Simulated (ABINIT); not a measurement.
Planning a run of ABINIT 10.8.3 on Al2O3 (R-3). The input:

```
acell 3*1.0 Angstrom
rprim 
  2.398800013908 1.384947833785 4.462708699993
  -2.398800013908 1.384947833785 4.462708699993
  0.000000000000 -2.769895667501 4.462708700014
ntypat 2
znucl 13 8
natom 10
typat 1 1 1 1 2 2 2 2 2 2
xred 
  0.000000000000 0.000000000000 0.000000000000
  0.500000000000 0.500000000000 0.500000000000
  0.693198150000 0.693198150000 0.693198150000
  0.306801850000 0.306801850000 0.306801850000
  0.396037710000 0.107972520000 0.720361470000
  0.892027480000 0.279638530000 0.603962290000
  0.279638530000 0.603962290000 0.892027480000
  0.720361470000 0.396037710000 0.107972520000
  0.107972520000 0.720361470000 0.396037710000
  0.603962290000 0.892027480000 0.279638530000
pp_dirpath "pseudos"
pseudos "Al.upf, O.upf"
ecut 36
ngkpt 2 2 2
nshiftk 1
shiftk 0 0 0
kptopt 1
chksymbreak 0
istwfk *1
occopt 1
irdwfk 1
optdriver 4
nband 163
gwcalctyp 2
ecutsigx 36
symsigma 1
nkptgw 4
kptgw 
  0.0000000000 0.0000000000 0.0000000000
  0.5000000000 0.0000000000 0.0000000000
  0.5000000000 0.5000000000 0.0000000000
  0.5000000000 0.5000000000 0.5000000000
bdgw 
  7 28
  7 28
  7 28
  7 28
ecuteps 3.9
irdscr 1
indata_prefix "in"
outdata_prefix "out"
tmpdata_prefix "tmp"
```

```sh
OMP_NUM_THREADS=1 mpirun -n 8 abinit run.abi > log
```

**Question.** Estimate wall time and host memory on 8 MPI ranks of Arm Neoverse V2, shared host.

It took 25 s; on shared hardware allow 12 s to 50 s. Peak host memory was 2.4 GiB.

[Paths, hosts, dates, memory and timing lines, banners, echoed tables and standing remarks are left out of the program output.]

[Logs are printed without paths, hosts, clocks, repeated set-up lines and the standing remarks that a program may print on its own settings, such as how far it seeks lower states.]

[Runs of the session that timed out or met a known fault of the program may be left out.]

[Hosts, paths, dates, database ids (printed as entryN), source tags and the programs' standing remarks are cut or masked in the printed files.]

[G0W0 gaps are taken among the corrected bands and points alone; a level outside them can change the order at an edge.]

[Where the unnamed code stands beside ABINIT at settings called matched, ABINIT's density can come from a denser mesh and the files from another edition; pairs whose starting gaps differed by over 0.03 eV were left out, so agreement reads better than it is.]
